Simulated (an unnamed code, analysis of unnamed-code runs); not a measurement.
**Formation energy and levels of the antisite P_B in BP (F-43m)**

Wanted: the transition levels of a antisite in BP (F-43m), from a cell of 64 host atoms with 1 B taken out and 1 P put in.

Method: place-levels on LDA runs: charge-transition levels and formation energies with image-charge correction and potential alignment at the atomic sites, in the unnamed code.

### 1. The structure

The cell holds 64 atoms: 31 B and 33 P. Its edges and angles: a = 8.981 Å, b = 8.981 Å, c = 8.981 Å, α = 90.0°, β = 90.0°, γ = 90.0°. It derives from BP (space group F-43m). Nearest the centre at fractional (0.500, 0.500, 0.500): P57 at 0.00 Å, P8 at 1.94 Å, P53 at 1.94 Å, P31 at 1.94 Å, P46 at 1.94 Å, B27 at 3.18 Å, B19 at 3.18 Å, B12 at 3.18 Å.

Known beforehand: the electronic dielectric constant, 9.30, and the static one, 9.45, computed on the host (DFPT, PBEsol, on the LDA cell), and a cell off the functional's own equilibrium shifts the ionic part.

The cell's shortest repeat is 9.0 Å.

### 2. Charge states

A transition level is the Fermi level at which two charge states cost the same, so each charge needs its own total energy, at its own relaxed structure.

Random displacements of about 0.05 Å break the site symmetry at the start, so that the relaxation can reach a distorted minimum if there is one. Forces are taken at the zone centre alone. The cell holds 1 electron fewer than the neutral one, with a uniform background that keeps it neutral on the whole. The electron count is odd, so at least one spin is unpaired; this run locks the moment at 1 μB.

The sampling was tested on the host first: at the k-points planned (1x1x1 Gamma-centred) its energy lies 0.111 eV an atom from the dense-mesh value, so the final energies take a denser sampling.

One state's input; the others differ in charge, spin, start and seed, and in occupations where the table says so.

Input file qp1_M1.relax_smeared/input.yaml:

```yaml
crystal:
  lattice:
    - [8.98063008, 0.0, 0.0]
    - [0.0, 0.0, -8.98063008]
    - [0.0, 8.98063008, 0.0]
  atoms:
    - { symbol: B, position: [0.0, 0.0, 0.0] }
    - { symbol: B, position: [0.0, 0.25, 0.25] }
[... 5 atom lines left out ...]
    - { symbol: P, position: [0.375, 0.375, 0.375] }
[... 3 atom lines left out ...]
    - { symbol: B, position: [0.25, 0.25, 0.5] }
[... 6 atom lines left out ...]
    - { symbol: B, position: [0.25, 0.5, 0.25] }
[... 4 atom lines left out ...]
    - { symbol: P, position: [0.375, 0.875, 0.375] }
[... 2 atom lines left out ...]
    - { symbol: B, position: [0.25, 0.5, 0.75] }
    - { symbol: B, position: [0.25, 0.75, 0.5] }
[... 2 atom lines left out ...]
    - { symbol: P, position: [0.375, 0.625, 0.625] }
[... 2 atom lines left out ...]
    - { symbol: B, position: [0.5, 0.25, 0.25] }
[... 7 atom lines left out ...]
    - { symbol: B, position: [0.5, 0.25, 0.75] }
[... 1 atom line left out ...]
    - { symbol: B, position: [0.75, 0.25, 0.5] }
[... 1 atom line left out ...]
    - { symbol: P, position: [0.625, 0.375, 0.625] }
[... 3 atom lines left out ...]
    - { symbol: B, position: [0.5, 0.75, 0.25] }
    - { symbol: B, position: [0.75, 0.5, 0.25] }
[... 1 atom line left out ...]
    - { symbol: P, position: [0.625, 0.625, 0.375] }
[... 3 atom lines left out ...]
    - { symbol: P, position: [0.5, 0.5, 0.5] }
    - { symbol: B, position: [0.5, 0.75, 0.75] }
    - { symbol: B, position: [0.75, 0.5, 0.75] }
    - { symbol: B, position: [0.75, 0.75, 0.5] }
    - { symbol: P, position: [0.625, 0.625, 0.875] }
[... 1 atom line left out ...]
    - { symbol: P, position: [0.875, 0.625, 0.625] }
    - { symbol: P, position: [0.875, 0.875, 0.875] }
  host:
    repeats: [2, 2, 2]
    atoms:
      - { symbol: B, position: [0.0, 0.0, 0.0] }
      - { symbol: B, position: [0.0, 0.5, 0.5] }
      # ... 6 more atoms of the perfect host
total_charge: 1
basis:
  ecutwfc: 420
  xc_grid: 2
hamiltonian:
  xc: lda
kpoints:
  mp_grid: { grid: [1, 1, 1] }
magnetization:
  spin_polarized: true
  initial_magnetization: 1
  spin_locking: { lock_magnetization: hard }
scf:
  occupations: { method: fermi_dirac, width: 0.01 }
  max_iter: 80
output:
  forces: true
  charged_corrections:
    epsilon: 9.3
    static_epsilon: 9.45
    defect_position: [0.5, 0.5, 0.5]
relax:
  f_tol: 0.01
  max_steps: 80
  random_displacement: { amplitude: 0.05, seed: 1361 }
checkpoint:
  write: "../qp1_M1.relax_smeared.run"
  compress: false
  write_wavefunctions: true
  write_every: 100000
```

Run with:

```console
> dft run input.yaml --threads 4 --pin off --max-ram 7536MiB --backend cpu --events-out ev --progress --plain --runs-dir out
```

The relaxed structure is kept and the sampling changed to a 2×2×2 shifted mesh.

The run of this state that the levels use, under LDA:

Input file qp1_M1.point/input.yaml:

```yaml
crystal:
  checkpoint: "../qp1_M1.relax_smeared.run"
  host: checkpoint
total_charge: 1
basis:
  ecutwfc: 420
  xc_grid: 2
hamiltonian:
  xc: lda
kpoints:
  mp_grid: { grid: [2, 2, 2], shift: [0.5, 0.5, 0.5] }
magnetization:
  spin_polarized: true
  initial_magnetization: 1
  spin_locking: { lock_magnetization: hard }
scf:
  occupations: { method: fermi_dirac, width: 0.01 }
  max_iter: 80
output:
  forces: true
  eigenvalues: true
  charged_corrections:
    epsilon: 9.3
    static_epsilon: 9.45
    defect_position: [0.5, 0.5, 0.5]
  eigenstates: { localisation: true }
  populations: true
  efg: {}
  band_densities: [{ bands: [v1, v1] }, { bands: [c1, c1] }]
  write_density: true
  write_potential: true
  volumetric_format: npy
  elf: true
checkpoint:
  write: "../qp1_M1.point.run"
  compress: false
  write_wavefunctions: false
  write_every: 100000
```

Relaxations under LDA at the zone centre alone; times on 4 threads of Arm Neoverse V1, shared host:

```csv
charge,moment (μB),occupations,outcome,steps,largest displacement against the far atoms (Å),time
0,0,fermi-dirac,converged,6,0.26,18 s
+1,1,fermi-dirac,converged,5,0.23,32 s
+2,0,fermi-dirac,converged,6,0.20,16 s
0,2,fermi-dirac,converged,8,0.23,46 s
+2,2,fermi-dirac,converged,7,0.24,41 s
```

Single points under LDA at a 2×2×2 shifted mesh; times on 4 threads of Arm Neoverse V1, shared host:

```csv
charge,moment (μB),occupations,outcome,time
0,0,fermi-dirac,converged,32 s
+1,1,fermi-dirac,converged,97 s
+2,0,fermi-dirac,converged,40 s
0,2,fermi-dirac,converged,76 s
+2,2,fermi-dirac,converged,1.7 min
```

Distances (Å) from P57 to the nearest atoms after relaxation with LDA:

```csv
charge,moment (μB),1.,2.,3.,4.,5.,6.
0,0,P 2.20,P 2.20,P 2.20,P 2.20,B 3.21,B 3.21
0,2,P 2.14,P 2.14,P 2.14,P 2.24,B 3.12,B 3.12
+1,1,P 2.17,P 2.17,P 2.17,P 2.17,B 3.21,B 3.21
+2,0,P 2.15,P 2.15,P 2.15,P 2.15,B 3.21,B 3.21
+2,2,P 2.17,P 2.17,P 2.17,P 2.18,B 3.20,B 3.20
```

### 3. Placing the levels, LDA

A charged cell interacts with its images and the background, and its potential has another zero than the host's. place-levels removes the first by a point-charge model, screened by the static dielectric constant since the ions have relaxed around the charge, and the second by comparing potentials at atoms far from the defect.

The host is a run of the defect-free crystal in the same cutoffs, grids and k-points, so that basis and sampling errors cancel in part in the differences. The host is run in a cell of 8 atoms on a matching mesh. Its band edges are searched through the zone by a band path, so the gap is smaller than, or equal to, that on the mesh. Chemical potentials are energies per atom of B (alpha-rhombohedral (B12)) and P (black phosphorus), run with the same functional and cutoff.

Input file levels.point.yaml:

```yaml
host:
  run: host.point.run
states: [q0.point.run, qp1_M1.point.run, qp2.point.run, q0_M2.point.run, qp2_M2.point.run]
geometry_from:
  q0.point.run: q0.relax_smeared.run
  qp1_M1.point.run: qp1_M1.relax_smeared.run
  qp2.point.run: qp2.relax_smeared.run
  q0_M2.point.run: q0_M2.relax_smeared.run
  qp2_M2.point.run: qp2_M2.relax_smeared.run
chemical_potentials:
  B:
    energy: -149.773834
    dataset: "<sha256 of the dataset>"
  P:
    energy: -725.958304
    dataset: <sha256 of the dataset>
epsilon: 9.3
static_epsilon: 9.45
vertical:
  - { from: qp1_M1.point.run, to: qp1_M1.point_neutral.run }
  - { from: qp2.point.run, to: qp2.point_neutral.run }
  - { from: qp2_M2.point.run, to: qp2_M2.point_neutral.run }
```

Run with:

```console
> dft place-levels levels.point.yaml -- --threads 4 --pin off --max-ram 7536MiB
```

Numbers of over 12 decimals in the logs are rounded to 6 here.

Output:

```text
[... repeated set-up lines and file paths are left out, and long positions are rounded to six places ...]
(+2/+1) 0.484 eV above the valence edge, 0.660 eV under the conduction edge
(+1/0) 0.882 eV above the valence edge, 0.262 eV under the conduction edge
formation energy of charge +2: +2.102 eV with the Fermi level at the valence edge
formation energy of charge +1: +2.586 eV with the Fermi level at the valence edge
formation energy of charge 0: +3.469 eV with the Fermi level at the valence edge
vertical +1 to 0: no energy, since no alignment is typed
  the change from vertical[0].from (qp1_M1.point.run) to vertical[0].to (qp1_M1.point_neutral.run): by its potential at epsilon 9.3 it stands at 0.500 0.500 0.499, with an rms radius of about 4.5 Å (2.6 2.6 2.6 Å across the planes of the cell's vectors); [...]
vertical +2 to 0: no energy, since no alignment is typed
  the change from vertical[1].from (qp2.point.run) to vertical[1].to (qp2.point_neutral.run): by its potential at epsilon 9.3 it stands at 0.500 0.500 0.500, with an rms radius of about 4.4 Å (2.5 2.5 2.5 Å across the planes of the cell's vectors); [...]
vertical +2 to 0: no energy, since no alignment is typed
  the change from vertical[2].from (qp2_M2.point.run) to vertical[2].to (qp2_M2.point_neutral.run): by its potential at epsilon 9.3 it stands at 0.504 0.504 0.495, with an rms radius of about 5.6 Å (3.2 3.2 3.2 Å across the planes of the cell's vectors); [...]
  edges by lda, gap 1.144 eV; the host is sampled to repeats of 25.40 Å
  the defect's cells are sampled to repeats of 25.40 Å, like sampling
  charge +2: -28645.4580 eV with its correction of +1.165 eV, at epsilon 9.45, aligned at sites: +0.1011 eV, mean over 35 atomic sites at or beyond 4.49 Å from the defect at [0.5000, 0.5000, 0.5000], with +0.000000 for the charge's moments and without [...]
  charge +1: -28635.4834 eV with its correction of +0.401 eV, at epsilon 9.45, aligned at sites: +0.1598 eV, mean over 35 atomic sites at or beyond 4.49 Å from the defect at [0.5000, 0.5000, 0.5000], with +0.000000 for the charge's moments and without [...]
  charge 0: +0.000 eV for its dipole among its images, +0.000 omitted
  charge +2: states[4] (qp2_M2.point.run) stands 1.435 eV higher, with a moment of 2.00 μB against 0.00
  states[4] (qp2_M2.point.run): levels filled in part (TS 0.006 eV): its energy is of no whole electron's
  charge 0: states[3] (q0_M2.point.run) stands 0.329 eV higher, with a moment of 2.00 μB against 0.00
  states[3] (q0_M2.point.run): levels filled in part (TS 0.004 eV): its energy is of no whole electron's
  of states[2] (qp2.point.run): it parts from the run at its places by a charge that spreads by about 2.5 Å along one vector (1.6 Å or more is wide), by its potential at epsilon 9.3, taken for that of held ions (one typed too small widens it), where the cell [...]
  of states[1] (qp1_M1.point.run): how wide its charge is, is not read beside other atoms or cores, and a band state would take no correction. [...]
  of states[0] (q0.point.run): its alignment with the host at atomic sites is doubtful: the mean over the far sites moves by -0.0993 eV from their farther parts to their nearer, more than 0.05 eV. [...]
  of states[4] (qp2_M2.point.run): it parts from the run at its places by a charge that spreads by about 3.2 Å along one vector (1.6 Å or more is wide), by its potential at epsilon 9.3, taken for that of held ions (one typed too small widens it), where the [...]
  of states[3] (q0_M2.point.run): its alignment with the host at atomic sites is doubtful: the mean over the far sites moves by -0.0667 eV from their farther parts to their nearer, more than 0.05 eV. [...]
  of vertical[0].from (qp1_M1.point.run): it parts from the run at its places by a charge that spreads by about 2.6 Å along one vector (1.6 Å or more is wide), by its potential at epsilon 9.3, taken for that of held ions (one typed too small widens it), where [...]
  of vertical[1].from (qp2.point.run): it parts from the run at its places by a charge that spreads by about 2.5 Å along one vector (1.6 Å or more is wide), by its potential at epsilon 9.3, taken for that of held ions (one typed too small widens it), where [...]
  vertical[2].from (qp2_M2.point.run): levels filled in part (TS 0.006 eV): its energy is of no whole electron's
  of vertical[2].from (qp2_M2.point.run): its sublattices stand up to 0.0072 Å off the host's, which by the two runs' forces adds about +0.03 eV to its energy against the host's, and moves the band edges: relax the crystal first, and build the cells on it; [...]
```

Wall time 0.53 s (4 threads of Arm Neoverse V1, shared host).

Levels between the charges placed, in eV above the valence top:

```csv
,gap (eV),(+2/+1),(+1/0)
LDA,1.14,0.48,0.88
```

Corrections by state:

```csv
charge,moment (μB),image terms and alignment (eV),band filling (eV),ε used,"over the lowest of its charge, as the program ranks them, band filling apart (eV)"
+2,0.0,1.165,-,9.45,0.000
+1,1.0,0.401,-,9.45,0.000
0,0.0,0.000,-,-,0.000
+2,2.0,1.032,-,9.45,1.435
0,2.0,0.000,-,-,0.329
```

The charged structures listed were also run neutral, and place-levels reads from each pair, by the potential or the spins, how wide the charge is by which they differ; that can be the carrier of either run.

```csv
charge,rms radius (Å),spread where it is widest against the cell (Å),wide from (Å),reading
+2,4.4,2.54,1.56,wide
+1,4.5,2.61,1.56,wide
```

The neutral runs of these pairs need not share the spin of the lowest neutral state, and very wide values only mean spread over the cell.

From the program's caveats on the states, each cut to its opening words:

- charge +2: it parts from the run at its places by a charge that spreads by about 2.5 Å along one vector (1.6 Å or more is wide), by its potential at epsilon 9.3, taken [...]
- charge +1 (1 μB): how wide its charge is, is not read beside other atoms or cores, and a band state would take no correction
- charge 0: its alignment with the host at atomic sites is doubtful: the mean over the far sites moves by -0.0993 eV from their farther parts to their nearer, more than [...]
- charge +2 (2 μB): it parts from the run at its places by a charge that spreads by about 3.2 Å along one vector (1.6 Å or more is wide), by its potential at epsilon 9.3, taken [...]
- charge +2 (2 μB): the host's ions (past the first shell or, of a walk that freed a part, those that it held) aren't shown at rest: they stand up to 0.042 Å off their sites, 4.73 [...]
- charge +2 (2 μB): its sublattices stand up to 0.0072 Å off the host's, which by the two runs' forces adds about +0.03 eV to its energy against the host's, and moves the band [...]
- charge +2 (2 μB): its moments are held at its close (magnetization.spin_locking), by a field of 0.785 eV a Bohr magneton, and its energy and levels are of the state that this [...]
- charge 0 (2 μB): its alignment with the host at atomic sites is doubtful: the mean over the far sites moves by -0.0667 eV from their farther parts to their nearer, more than [...]
- charge 0 (2 μB): its moments are held at its close (magnetization.spin_locking), by a field of 0.163 eV a Bohr magneton, and its energy and levels are of the state that this [...]

The host's formation energy from the elements is -0.453 eV per atom; it sets how far the chemical potentials can move.

Limit set by the element alone; other compounds of these elements are not counted. Chemical potentials from the elements' reference states: B 0.00 eV, P -0.91 eV. Formation energies (B-rich), with the Fermi level at the valence top and at the conduction bottom (gap 1.14 eV):

```csv
charge,at valence top (eV),at conduction bottom (eV),correction included (eV)
+2,3.01,5.30,1.17
+1,3.49,4.64,0.40
0,4.37,4.37,0.00
```

(Fermi level (eV), lowest formation energy (eV)): (0.00, 3.01), (0.10, 3.22), (0.21, 3.42), (0.31, 3.63), (0.42, 3.84), (0.52, 4.01), (0.62, 4.12), (0.73, 4.22), (0.83, 4.32), (0.94, 4.37), (1.04, 4.37), (1.14, 4.37)

Limit set by the element alone; other compounds of these elements are not counted. Chemical potentials from the elements' reference states: P 0.00 eV, B -0.91 eV. Formation energies (P-rich), with the Fermi level at the valence top and at the conduction bottom (gap 1.14 eV):

```csv
charge,at valence top (eV),at conduction bottom (eV),correction included (eV)
+2,1.20,3.49,1.17
+1,1.68,2.83,0.40
0,2.56,2.56,0.00
```

```json
{"Fermi level (eV)": "0.00", "lowest formation energy (eV)": "1.20"}
{"Fermi level (eV)": "0.10", "lowest formation energy (eV)": "1.40"}
{"Fermi level (eV)": "0.21", "lowest formation energy (eV)": "1.61"}
{"Fermi level (eV)": "0.31", "lowest formation energy (eV)": "1.82"}
{"Fermi level (eV)": "0.42", "lowest formation energy (eV)": "2.03"}
{"Fermi level (eV)": "0.52", "lowest formation energy (eV)": "2.20"}
{"Fermi level (eV)": "0.62", "lowest formation energy (eV)": "2.31"}
{"Fermi level (eV)": "0.73", "lowest formation energy (eV)": "2.41"}
{"Fermi level (eV)": "0.83", "lowest formation energy (eV)": "2.51"}
{"Fermi level (eV)": "0.94", "lowest formation energy (eV)": "2.56"}
{"Fermi level (eV)": "1.04", "lowest formation energy (eV)": "2.56"}
{"Fermi level (eV)": "1.14", "lowest formation energy (eV)": "2.56"}
```

### 4. Another choice

In this try the input is made faulty on purpose, to show what that does.

A choice is tested by changing it alone.

levels.try0.yaml is levels.point.yaml with these lines changed:

```diff
-epsilon: 9.3
-static_epsilon: 9.45
+epsilon: 1.0001
+static_epsilon: 1.0001
```

Run with:

```console
> dft place-levels levels.try0.yaml -- --threads 4 --pin off --max-ram 7536MiB
```

Output:

```text
(+2/+1) 0.000 eV above the valence edge (-3.445 eV without the band-filling correction), 1.144 eV under the conduction edge
(+1/0) 0.000 eV above the valence edge (-0.428 eV without the band-filling correction), 1.144 eV under the conduction edge
formation energy of charge +2: +3.469 eV with the Fermi level at the valence edge
formation energy of charge +1: +3.469 eV with the Fermi level at the valence edge
formation energy of charge 0: +3.469 eV with the Fermi level at the valence edge
vertical +1 to 0: no energy, since no alignment is typed
vertical +2 to 0: no energy, since no alignment is typed
vertical +2 to 0: no energy, since no alignment is typed
  edges by lda, gap 1.144 eV; the host is sampled to repeats of 25.40 Å
[... the lines on each state left out ...]
```

Elapsed: 0.5 s, on 4 threads of Arm Neoverse V1, shared host.

The change: no screening of the image charge.

Levels in eV above the valence top; the changed ones are not the defect's:

```csv
,gap (eV),(+2/+1),(+1/0)
changed,1.14,0.00,0.00
as set up,1.14,0.48,0.88
```

The largest shift is 0.88 eV, band-filling terms included.

### 5. Outcome

| Quantity | Value |
| --- | --- |
| gap of the host | 1.14 eV (LDA) |
| level (plus 2/plus 1) | 0.48 eV above the valence top |
| level (plus 1/0) | 0.88 eV above the valence top |
| lowest of the charges placed, just above the valence top (0.02 eV) | +2 |
| lowest of the charges placed, just below the conduction bottom (0.02 eV) | 0 |
| lowest formation energy at mid-gap of the charges run, B-rich | 4.06 eV |
| lowest formation energy at mid-gap of the charges run, P-rich | 2.25 eV |

What this shows: Of the charges placed (0, +1 and +2), the lowest changes at 0.48 eV (+2/+1) and 0.88 eV (+1/0) above the valence top, in a gap of 1.14 eV. (+2/+1) and (+1/0) lie nearer to a band edge than the share of the finite-size correction in them (0.76 and 0.40 eV), and that correction holds for a localised charge alone. Charges above +2 and below 0 were not placed, so these runs say nothing of levels that involve them. States placed: +2 at 0 μB and 2 μB; +1 at 1 μB; 0 at 0 μB and 2 μB. Other spin states or structures, where not listed, weren't placed. The program doubts the alignment of potentials for at least one state, a sign that the cell is small. Keep in mind: the images are only 9.0 Å apart; LDA makes the gap too small and tends to spread out bound carriers; force components of up to 0.42 eV/Å remain in a run at the final settings.

[Logs are printed without paths, hosts, clocks, repeated set-up lines and the standing remarks that a program may print on its own settings, such as how far it seeks lower states.]

[Hosts, paths, dates, database ids (printed as entryN), source tags and the programs' standing remarks are cut or masked in the printed files.]

[Where a table of states has a column of steps, it counts the stored structures, which are thinned; the runs took as many ionic steps or more.]

[A defect's name tells the site on which it was built; relaxed atoms can leave that site.]

[For some hosts the program warned that the k-mesh of the response run may be too coarse for force constants and the static dielectric constant; such warnings are not shown here.]
